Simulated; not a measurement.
The system is CuTe (model structure).

The cell holds 4 atoms: 2 Te and 2 Cu. Cell: a = 3.780 Å, b = 3.780 Å, c = 18.620 Å, α = 90.0°, β = 90.0°, γ = 90.0°. All Se replaced by Te in a single layer of CuSe. Vacuum lies along c.

```xyz
4
Lattice="3.7804 0.0000 0.0000 0.0000 3.7804 0.0000 0.0000 0.0000 18.6200" Properties=species:S:1:pos:R:3
Te    0.0000    0.0000   11.1203
Te    1.8902    1.8902    7.4997
Cu    1.8902    0.0000    9.3100
Cu    0.0000    1.8902    9.3100
```

Computed with an electronic-structure code: DFT, PBE, plane-wave PAW, default files, scalar-relativistic, ground state. Settings: cutoff 420 eV, 7×7×1 k-mesh, Fermi-Dirac occupations, smearing width 0.05 eV, k spacing 0.25 Å⁻¹, paw, geometry relaxed.

**Question.** What does the calculation give for the electronic bands?

An even count of 70 valence electrons could fill 35 bands, but bands overlap in energy here, so the system is a metal. Of the bands kept, 2 cross the Fermi level on this path.

The electronic bands at the labelled points (eV, zero at the Fermi level; # counts the bands kept):

```
  point    #14    #15    #16    #17    #18   #19   #20   #21
      M  -2.30  -2.05  -2.05  -1.26  -1.26  3.53  3.53  3.56
halfway  -2.27  -1.13  -1.02  -0.74  -0.32  3.83  4.29  4.51
      Γ  -1.28  -0.77  -0.77   1.10   1.10  3.07  4.32  4.34
halfway  -2.16  -0.87  -0.73  -0.02   1.17  3.43  3.86  4.98
      X  -2.54  -1.07  -1.07   0.92   0.92  3.24  3.24  5.82
halfway  -2.35  -1.43  -1.43  -0.60  -0.60  3.70  3.70  4.30
      M  -2.30  -2.05  -2.05  -1.26  -1.26  3.53  3.53  3.56
```

Measured cost: 4.7 s on 4 threads of Intel Xeon 6975P-C (Granite Rapids), shared host (SCF and bands, PBE, CuTe, 4 atoms, k-mesh 7×7×1, cutoff 420 eV).

[Logs are printed without paths, hosts, clocks, repeated set-up lines and the standing remarks that a program may print on its own settings, such as how far it seeks lower states.]

[Hosts, paths, dates, database ids (printed as entryN), source tags and the programs' standing remarks are cut or masked in the printed files.]
